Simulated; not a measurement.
MoS2 sheet (P-6m2):

```
Mo S
1.0
     3.18474    0.00000    0.00000
    -1.59237    2.75807    0.00000
     0.00000    0.00000   18.13000
Mo S
1 2
Direct
  0.00000 0.00000 0.50000
  0.33333 0.66667 0.58620
  0.33333 0.66667 0.41380
```

Question: How large are the leading components of χ(2) far below the gap, by density functional theory with PBE, without spin-orbit coupling?

Answer: By program:

```tsv
component	unnamed code, PBE, with local fields (nm·pm/V)
xxy	10.8
yyy	10.8
```

Sizes are given without sign. The space group P-6m2 has no centre of inversion. A semilocal gap that is too small makes χ(2) too large.

Cells made by substitution are models, which may or may not match a known phase.

Measured cost of the runs behind these results (PBE, MoS2, 3 atoms, k-mesh 10×10×1, cutoff 420 eV), all on 4 threads of Intel Xeon Platinum 8375C at 2.90GHz (Ice Lake), shared host:

| run | wall time |
| --- | --- |
| cell relaxation | 6.7 s |
| SCF and bands | 2.3 s |
| dielectric response | 4.9 min |

[Logs are printed without paths, hosts, clocks, repeated set-up lines and the standing remarks that a program may print on its own settings, such as how far it seeks lower states.]
